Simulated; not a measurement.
**H_Cs in CsH (Fm-3m): charge-transition levels and formation energies**

Charge states of H_Cs in CsH (Fm-3m), set against the band edges. Model: a cell of 54 host atoms with 1 Cs taken out and 1 H put in.

Program: an electronic-structure code. Level of theory: place-levels on HSE06 runs: charge-transition levels and formation energies with image-charge correction and potential alignment at the atomic sites. Results are calculated unless marked as measured.

Report form: the programs' logs are mostly left out.

In doubt: a hybrid run on one k-point (in some of the runs), which bears on gaps, levels and energies.

## (1) The starting structure

The cell holds 54 atoms: 26 Cs and 28 H. Cell: a = 13.257 Å, b = 13.257 Å, c = 13.257 Å, α = 60.0°, β = 60.0°, γ = 60.0°. It derives from CsH (space group Fm-3m). Nearest the centre at fractional (0.667, 0.667, 0.333): H51 at 0.00 Å, H28 at 3.12 Å, H44 at 3.12 Å, H32 at 3.12 Å, H34 at 3.12 Å, H46 at 3.12 Å, H50 at 3.12 Å, Cs53 at 4.42 Å.

Structure file:

```xyz
54
Lattice="0.0000 9.3743 9.3743 9.3743 0.0000 9.3743 9.3743 9.3743 0.0000" Properties=species:S:1:pos:R:3 pbc="T T T"
Cs    0.0000    0.0000    0.0000
H     3.1248    3.1248    3.1248
Cs    3.1248    3.1248    0.0000
H     6.2495    6.2495    3.1248
Cs    6.2495    6.2495    0.0000
H     9.3743    9.3743    3.1248
Cs    3.1248    0.0000    3.1248
H     6.2495    3.1248    6.2495
Cs    6.2495    3.1248    3.1248
H     9.3743    6.2495    6.2495
Cs    9.3743    6.2495    3.1248
H    12.4991    9.3743    6.2495
Cs    6.2495    0.0000    6.2495
H     9.3743    3.1248    9.3743
Cs    9.3743    3.1248    6.2495
H    12.4991    6.2495    9.3743
Cs   12.4991    6.2495    6.2495
H    15.6238    9.3743    9.3743
Cs    0.0000    3.1248    3.1248
H     3.1248    6.2495    6.2495
Cs    3.1248    6.2495    3.1248
H     6.2495    9.3743    6.2495
Cs    6.2495    9.3743    3.1248
H     9.3743   12.4991    6.2495
Cs    3.1248    3.1248    6.2495
H     6.2495    6.2495    9.3743
Cs    6.2495    6.2495    6.2495
H     9.3743    9.3743    9.3743
Cs    9.3743    9.3743    6.2495
H    12.4991   12.4991    9.3743
Cs    6.2495    3.1248    9.3743
H     9.3743    6.2495   12.4991
Cs    9.3743    6.2495    9.3743
H    12.4991    9.3743   12.4991
Cs   12.4991    9.3743    9.3743
H    15.6238   12.4991   12.4991
Cs    0.0000    6.2495    6.2495
H     3.1248    9.3743    9.3743
Cs    3.1248    9.3743    6.2495
H     6.2495   12.4991    9.3743
Cs    6.2495   12.4991    6.2495
H     9.3743   15.6238    9.3743
Cs    3.1248    6.2495    9.3743
H     6.2495    9.3743   12.4991
Cs    6.2495    9.3743    9.3743
H     9.3743   12.4991   12.4991
Cs    9.3743   12.4991    9.3743
H    12.4991   15.6238   12.4991
Cs    6.2495    6.2495   12.4991
H     9.3743    9.3743   15.6238
H     9.3743    9.3743   12.4991
H    12.4991   12.4991   15.6238
Cs   12.4991   12.4991   12.4991
H    15.6238   15.6238   15.6238
```

Screening for the image-charge correction: ε∞ = 3.30, ε0 = 9.67, from a response run on this crystal (DFPT, PBEsol) at that run's own cell.

The cell's shortest repeat is 13.3 Å.

## (2) Charge states

Levels follow from differences of total energies between charge states.

The cell holds 2 electrons more than the neutral one, with a uniform background that keeps it neutral on the whole.

One state's input; the others differ in charge, spin, start and seed, and in occupations where the table says so.

qm2.ideal/input.yaml reads:

```yaml
crystal:
  lattice:
    - [0.0, 3.12476527, 3.12476527]
    - [3.12476527, 0.0, 3.12476527]
    - [3.12476527, 3.12476527, 0.0]
  atoms:
    - { symbol: Cs, position: [0.0, 0.0, 0.0] }
    - { symbol: H, position: [0.5, 0.5, 0.5] }
  supercell: [3, 3, 3]
  defects: [{ substitution: { at: 50, symbol: H } }]
total_charge: -2
basis:
  ecutwfc: 420
  xc_grid: 2
hamiltonian:
  xc: pbesol
kpoints:
  mp_grid: { grid: [1, 1, 1] }
scf:
  occupations: { method: fermi_dirac, width: 0.01 }
  max_iter: 100
output:
  forces: true
  charged_corrections:
    epsilon: 3.3
    static_epsilon: 9.67
    defect_position: [0.666667, 0.666667, 0.333333]
  eigenvalues: true
checkpoint:
  write: "../qm2.ideal.run"
  compress: false
  write_wavefunctions: false
  write_every: 100000
```

Run with:

```sh
dft run input.yaml --threads 4 --pin off --max-ram 9420MiB --backend cpu --events-out ev --progress --plain --runs-dir out
```

Exact exchange opens the gap and lessens the self-interaction that spreads bound carriers; this run is a single point, since a relaxation would cost many times more.

The run of this state that the levels use, under HSE06:

qm2.hyb/input.yaml reads:

```yaml
crystal:
  checkpoint: "../qm2.relax.run"
  host: checkpoint
total_charge: -2
basis:
  ecutwfc: 420
  xc_grid: 2
hamiltonian:
  xc: hse06
kpoints:
  mp_grid: { grid: [1, 1, 1] }
scf:
  occupations: { method: fixed }
  max_iter: 100
output:
  forces: true
  charged_corrections:
    epsilon: 3.3
    static_epsilon: 9.67
    defect_position: [0.666667, 0.666667, 0.333333]
  eigenvalues: true
  eigenstates: { localisation: true }
  populations: true
checkpoint:
  read: "../qm2.relax.run"
  write: "../qm2.hyb.run"
  compress: false
  write_wavefunctions: false
  write_every: 100000
```

First single points under PBEsol at the zone centre alone; times on 4 threads of Arm Neoverse V1, shared host:

```
charge  moment (μB)  occupations    outcome   time
    −2            0  fermi-dirac  converged  8.6 s
    −1            1  fermi-dirac  converged   21 s
     0            0  fermi-dirac  converged  7.4 s
```

Relaxations under PBEsol at the zone centre alone; times on 4 threads of Arm Neoverse V1, shared host:

| charge | moment (μB) | occupations | outcome | steps | largest displacement against the far atoms (Å) | time |
| --- | --- | --- | --- | --- | --- | --- |
| −2 | 0 | fixed | converged | 12 | 1.37 | 63 s |
| −1 | 1 | fixed | converged | 38 | 2.40 | 7.8 min |
| 0 | 0 | fixed | converged | 26 | 2.06 | 2.3 min |

Single points under HSE06 at the zone centre alone; times on 4 threads of Arm Neoverse V1, shared host:

```
charge  moment (μB)  occupations    outcome     time
    −2            0        fixed  converged  1.7 min
    −1            1        fixed  converged  4.7 min
     0            0        fixed  converged  1.8 min
```

Distances (Å) from H51 to the nearest atoms after relaxation with PBEsol:

```
charge  moment (μB)      1.       2.       3.       4.       5.      6.
    −2            0  H 2.58  Cs 3.07  Cs 3.12  Cs 3.15  Cs 3.22  H 3.71
    −1            1  H 0.78   H 1.99  Cs 3.01  Cs 3.40  Cs 3.46  H 3.74
     0            0  H 0.78   H 1.99  Cs 2.99  Cs 3.46  Cs 3.61  H 3.71
```

## (3) Placing the levels, PBEsol, the zone centre alone

levels.ideal.yaml reads:

```yaml
host:
  run: host.ideal.run
states: [qm2.ideal.run, qm1_M1.ideal.run, q0.ideal.run]
chemical_potentials:
  Cs:
    energy: -5585.796162
    dataset: <sha256 of the dataset>
  H:
    energy: -15.609288
    dataset: "<sha256 of the dataset>"
```

Run with:

```sh
dft place-levels levels.ideal.yaml -- --threads 4 --pin off --max-ram 9420MiB
```

Wall time 0.11 s (4 threads of Arm Neoverse V1, shared host).

Under PBEsol the gap is 2.08 eV, (0/−1) 0.39, (−1/−2) 2.08 (with band filling) eV.

## (4) Levels against the band edges, PBEsol, the zone centre alone

levels.relax.yaml is levels.ideal.yaml with these lines changed:

```diff
-  run: host.ideal.run
-states: [qm2.ideal.run, qm1_M1.ideal.run, q0.ideal.run]
+  run: host.relax.run
+states: [qm2.relax.run, qm1_M1.relax.run, q0.relax.run]
```

Run with:

```sh
dft place-levels levels.relax.yaml -- --threads 4 --pin off --max-ram 9420MiB
```

Elapsed: 0.11 s, on 4 threads of Arm Neoverse V1, shared host.

Under PBEsol the gap is 2.08 eV, (0/−1) 2.03, (−1/−2) 2.41 (outside the gap) eV.

## (5) A changed set-up

The levels are placed again with one choice changed, to see how much they rest on it.

levels.relax.try.yaml is levels.relax.yaml with these lines changed:

```diff
+epsilon: 1.0001
+static_epsilon: 1.0001
```

Run with:

```sh
dft place-levels levels.relax.try.yaml -- --threads 4 --pin off --max-ram 9420MiB
```

Run time: 0.11 s. Hardware: 4 threads of Arm Neoverse V1, shared host.

The change: no screening of the image charge.

Levels in eV above the valence top; the changed ones are not the defect's:

```
           gap (eV)  (0/−1)  (−1/−2)
  changed      2.08    2.13     4.37
as set up      2.08    2.03     2.41
```

The largest shift is 1.96 eV, band-filling terms included.

## (6) place-levels, PBEsol, one point at (¼, ¼, ¼)

The energy is taken again at one point at (¼, ¼, ¼), on the same structure.

qm2.quarter/input.yaml, as its differences from qm2.hyb/input.yaml of step 2:

```diff
@@ -8,5 +8,5 @@
 hamiltonian:
-  xc: hse06
+  xc: pbesol
 kpoints:
-  mp_grid: { grid: [1, 1, 1] }
+  mp_grid: { grid: [1, 1, 1], shift: [0.25, 0.25, 0.25] }
 scf:
@@ -25,3 +25,3 @@
   read: "../qm2.relax.run"
-  write: "../qm2.hyb.run"
+  write: "../qm2.quarter.run"
   compress: false
```

Elapsed: 21 s, on 4 threads; peak memory 2 GiB; 80 s of CPU time.

levels.quarter.yaml reads:

```yaml
host:
  run: host.quarter.run
states: [qm2.quarter.run, qm1_M1.quarter.run, q0.quarter.run]
geometry_from:
  qm2.quarter.run: qm2.relax.run
  qm1_M1.quarter.run: qm1_M1.relax.run
  q0.quarter.run: q0.relax.run
chemical_potentials:
  Cs:
    energy: -5585.796162
    dataset: <sha256 of the dataset>
  H:
    energy: -15.609288
    dataset: "<sha256 of the dataset>"
```

Run with:

```sh
dft place-levels levels.quarter.yaml -- --threads 4 --pin off --max-ram 9420MiB
```

Wall time 0.19 s (4 threads).

Under PBEsol the gap is 2.07 eV, (0/−1) 2.06, (−1/−2) 2.36 (outside the gap) eV.

## (7) place-levels, PBEsol, a 2×2×2 shifted mesh

The energy is taken again at a 2×2×2 shifted mesh, on the same structure.

qm2.mesh/input.yaml reads:

```yaml
crystal:
  checkpoint: "../qm2.relax.run"
  host: checkpoint
total_charge: -2
basis:
  ecutwfc: 420
  xc_grid: 2
hamiltonian:
  xc: pbesol
kpoints:
  mp_grid: { grid: [2, 2, 2], shift: [0.5, 0.5, 0.5] }
scf:
  occupations: { method: fixed }
  max_iter: 100
output:
  forces: true
  charged_corrections:
    epsilon: 3.3
    static_epsilon: 9.67
    defect_position: [0.666667, 0.666667, 0.333333]
  eigenvalues: true
checkpoint:
  read: "../qm2.relax.run"
  write: "../qm2.mesh.run"
  compress: false
  write_wavefunctions: false
  write_every: 100000
```

Run time: 74 s. Hardware: 4 threads; peak memory 5.2 GiB.

levels.mesh.yaml reads:

```yaml
host:
  run: host.mesh.run
states: [qm2.mesh.run, qm1_M1.mesh.run, q0.mesh.run]
geometry_from:
  qm2.mesh.run: qm2.relax.run
  qm1_M1.mesh.run: qm1_M1.relax.run
  q0.mesh.run: q0.relax.run
chemical_potentials:
  Cs:
    energy: -5585.796162
    dataset: <sha256 of the dataset>
  H:
    energy: -15.609288
    dataset: "<sha256 of the dataset>"
```

Run with:

```sh
dft place-levels levels.mesh.yaml -- --threads 4 --pin off --max-ram 9420MiB
```

Run time: 0.19 s. Hardware: 4 threads.

Under PBEsol the gap is 2.06 eV, (0/−1) 2.08 (outside the gap) (with band filling), (−1/−2) 2.34 (outside the gap) (with band filling) eV; the stage before (PBEsol, at other k-points) gave a gap of 2.07 eV and levels within 0.03 eV of these.

## (8) Placing the levels, PBEsol, a 2×2×2 Γ-centred mesh

The energy is taken again at a 2×2×2 Γ-centred mesh, on the same structure.

qm2.mesh0/input.yaml, as its differences from qm2.mesh/input.yaml of step 7:

```diff
@@ -10,3 +10,3 @@
 kpoints:
-  mp_grid: { grid: [2, 2, 2], shift: [0.5, 0.5, 0.5] }
+  mp_grid: { grid: [2, 2, 2] }
 scf:
@@ -23,3 +23,3 @@
   read: "../qm2.relax.run"
-  write: "../qm2.mesh.run"
+  write: "../qm2.mesh0.run"
   compress: false
```

Run time: 78 s. Hardware: 4 threads; peak memory 7.2 GiB.

levels.mesh0.yaml reads:

```yaml
host:
  run: host.mesh0.run
states: [qm2.mesh0.run, qm1_M1.mesh0.run, q0.mesh0.run]
geometry_from:
  qm2.mesh0.run: qm2.relax.run
  qm1_M1.mesh0.run: qm1_M1.relax.run
  q0.mesh0.run: q0.relax.run
chemical_potentials:
  Cs:
    energy: -5585.796162
    dataset: <sha256 of the dataset>
  H:
    energy: -15.609288
    dataset: "<sha256 of the dataset>"
```

Run with:

```sh
dft place-levels levels.mesh0.yaml -- --threads 4 --pin off --max-ram 9420MiB
```

It took 0.19 s on 4 threads.

Under PBEsol the gap is 2.06 eV, (0/−1) 2.09 (outside the gap) (with band filling), (−1/−2) 2.32 (outside the gap) (with band filling) eV; the stage before (PBEsol, at other k-points) gave a gap of 2.06 eV and levels within 0.02 eV of these.

## (9) A changed set-up

In this try the input is made faulty on purpose, to show what that does.

Another version of the file is tried.

levels.mesh0.try.yaml is levels.mesh0.yaml with these lines changed:

```diff
-  run: host.mesh0.run
+  run: qm2.mesh0.run
```

Run with:

```sh
dft place-levels levels.mesh0.try.yaml -- --threads 4 --pin off --max-ram 9420MiB
```

The job ended after 0.06 s (4 threads of Arm Neoverse V1, shared host).

The change: a defect cell named as host.

No levels were formed: the file was rejected.

## (10) Levels against the band edges, HSE06

A charged cell interacts with its images and the background, and its potential has another zero than the host's. place-levels removes the first by a point-charge model, screened by the static dielectric constant since the ions have relaxed around the charge, and the second by comparing potentials at atoms far from the defect.

The host is a run of the defect-free crystal in the same cutoffs, grids and k-points, so that basis and sampling errors cancel in part in the differences. The host is run in a cell of 2 atoms on a matching mesh. Its band edges are searched through the zone by a band path, so the gap is smaller than, or equal to, that on the mesh. Chemical potentials are energies per atom of Cs (bcc) and H (H2 molecule), run with the same functional and cutoff.

levels.hyb.yaml reads:

```yaml
host:
  run: host.hyb.run
states: [qm2.hyb.run, qm1_M1.hyb.run, q0.hyb.run]
geometry_from:
  qm2.hyb.run: qm2.relax.run
  qm1_M1.hyb.run: qm1_M1.relax.run
  q0.hyb.run: q0.relax.run
chemical_potentials:
  Cs:
    energy: -5675.705905
    dataset: <sha256 of the dataset>
  H:
    energy: -15.897708
    dataset: "<sha256 of the dataset>"
```

Run with:

```sh
dft place-levels levels.hyb.yaml -- --threads 4 --pin off --max-ram 9420MiB
```

It took 0.21 s on 4 threads.

Under HSE06 the gap is 3.20 eV, (0/−1) 2.84, (−1/−2) 3.03 eV.

Levels between the charges placed, in eV above the valence top:

```csv
,gap (eV),(0/−1),(−1/−2)
HSE06,3.20,2.84,3.03
```

Corrections by state:

| charge | moment (μB) | image terms and alignment (eV) | band filling (eV) | ε used | over the lowest of its charge, as the program ranks them, band filling apart (eV) |
| --- | --- | --- | --- | --- | --- |
| 0 | 0.0 | 0.000 | - | - | 0.000 |
| −1 | 1.0 | 0.442 | - | 9.67 | 0.000 |
| −2 | 0.0 | 1.302 | - | 9.67 | 0.000 |

From the program's caveats on the states, each cut to its opening words:

- charge 0, −1 (1 μB), −2: its only k-point is the zone centre, where a defect's energies can be off by tenths of an eV or more
- charge 0, −1 (1 μB), −2: its alignment with the host at atomic sites is doubtful: the cell is too small to show whether the defect's potential has decayed: take a larger one
- charge −1 (1 μB), −2: how wide its charge is, is not read beside other atoms or cores, and a band state would take no correction
- charge −1 (1 μB): flagged: stability check not made

The host's formation energy from the elements is -0.182 eV per atom; it sets how far the chemical potentials can move.

Limit set by the element alone; other compounds of these elements are not counted. Chemical potentials from the elements' reference states: Cs 0.00 eV, H -0.36 eV. Formation energy by charge state (Cs-rich; gap 3.20 eV):

| charge | at valence top (eV) | at conduction bottom (eV) | correction included (eV) |
| --- | --- | --- | --- |
| 0 | 1.61 | 1.61 | 0.00 |
| −1 | 4.45 | 1.26 | 0.44 |
| −2 | 7.48 | 1.09 | 1.30 |

Fermi level (eV), lowest formation energy (eV) and a bar from the least value:
```
     0.00       1.61 ##############################
     0.29       1.61 ##############################
     0.58       1.61 ##############################
     0.87       1.61 ##############################
     1.16       1.61 ##############################
     1.45       1.61 ##############################
     1.74       1.61 ##############################
     2.03       1.61 ##############################
     2.32       1.61 ##############################
     2.62       1.61 ##############################
     2.91       1.55 ##########################
     3.20       1.09
```

Limit set by the element alone; other compounds of these elements are not counted. Chemical potentials from the elements' reference states: H 0.00 eV, Cs -0.36 eV. Formation energy by charge state (H-rich; gap 3.20 eV):

| charge | at valence top (eV) | at conduction bottom (eV) | correction included (eV) |
| --- | --- | --- | --- |
| 0 | 0.88 | 0.88 | 0.00 |
| −1 | 3.72 | 0.53 | 0.44 |
| −2 | 6.75 | 0.36 | 1.30 |

(Fermi level (eV), lowest formation energy (eV)): (0.00, 0.88), (0.29, 0.88), (0.58, 0.88), (0.87, 0.88), (1.16, 0.88), (1.45, 0.88), (1.74, 0.88), (2.03, 0.88), (2.32, 0.88), (2.62, 0.88), (2.91, 0.82), (3.20, 0.36)

## (11) The ladder

Levels between neighbouring charges, in eV above each run's own valence top:

```csv
,gap (eV),(0/−1),(−1/−2),CPU time a state at this stage (restarts are quicker than cold starts)
"PBEsol on ideal sites, zone centre alone",2.08,0.39,2.08,47 s
"PBEsol, zone centre alone (relaxations)",2.08,2.03,2.41,14 min
"PBEsol, (¼, ¼, ¼)",2.07,2.06,2.36,2.2 min
"PBEsol, 2×2×2 shifted mesh",2.06,2.08,2.34,6.8 min
"PBEsol, 2×2×2 Γ-centred mesh",2.06,2.09,2.32,7.6 min
"HSE06 on PBEsol structures, zone centre alone",3.20,2.84,3.03,10 min
```

## (12) Outcome

| Quantity | Value |
| --- | --- |
| gap of the host | 3.20 eV (HSE06) |
| level (0/minus 1) | 2.84 eV above the valence top |
| level (minus 1/minus 2) | 3.03 eV above the valence top |
| lowest of the charges placed, just above the valence top (0.02 eV) | 0 |
| lowest of the charges placed, just below the conduction bottom (0.02 eV) | −2 |
| lowest formation energy at mid-gap of the charges run, Cs-rich | 1.61 eV |
| lowest formation energy at mid-gap of the charges run, H-rich | 0.88 eV |

What this shows: Of the charges placed (−2, −1 and 0), the lowest changes at 2.84 eV (0/−1) and 3.03 eV (−1/−2) above the valence top, in a gap of 3.20 eV. (0/−1) and (−1/−2) lie nearer to a band edge than the share of the finite-size correction in them (0.44 and 0.86 eV), and that correction holds for a localised charge alone. Charges above 0 and below −2 were not placed, so these runs say nothing of levels that involve them. States placed: 0 at 0 μB; −1 at 1 μB; −2 at 0 μB. Other spin states or structures, where not listed, weren't placed. Under PBEsol, the change of sampling (the zone centre alone against one point at (¼, ¼, ¼)) moves a level by 0.05 eV, which is the scale of doubt on levels at the coarser sampling. At charge −2, −1 and 0 the atom put in ends up to 1.7 Å from its starting place, so the name tells the start alone and the levels can join different sites. The program doubts the alignment of potentials for at least one state, a sign that the cell is small. Limits: sampling at the zone centre alone can move energies of charged and open-shell states by tenths of an eV or more in cells of this size; spin–orbit coupling, which can matter with heavy atoms, is left out; the structures are those of PBEsol; force components of up to 0.55 eV/Å remain in a run at the final settings.

[Logs are printed without paths, hosts, clocks, repeated set-up lines and the standing remarks that a program may print on its own settings, such as how far it seeks lower states.]

[Hosts, paths, dates, database ids (printed as entryN), source tags and the programs' standing remarks are cut or masked in the printed files.]

[Where a table of states has a column of steps, it counts the stored structures, which are thinned; the runs took as many ionic steps or more.]

[A defect's name tells the site on which it was built; relaxed atoms can leave that site.]

[For some hosts the program warned that the k-mesh of the response run may be too coarse for force constants and the static dielectric constant; such warnings are not shown here.]
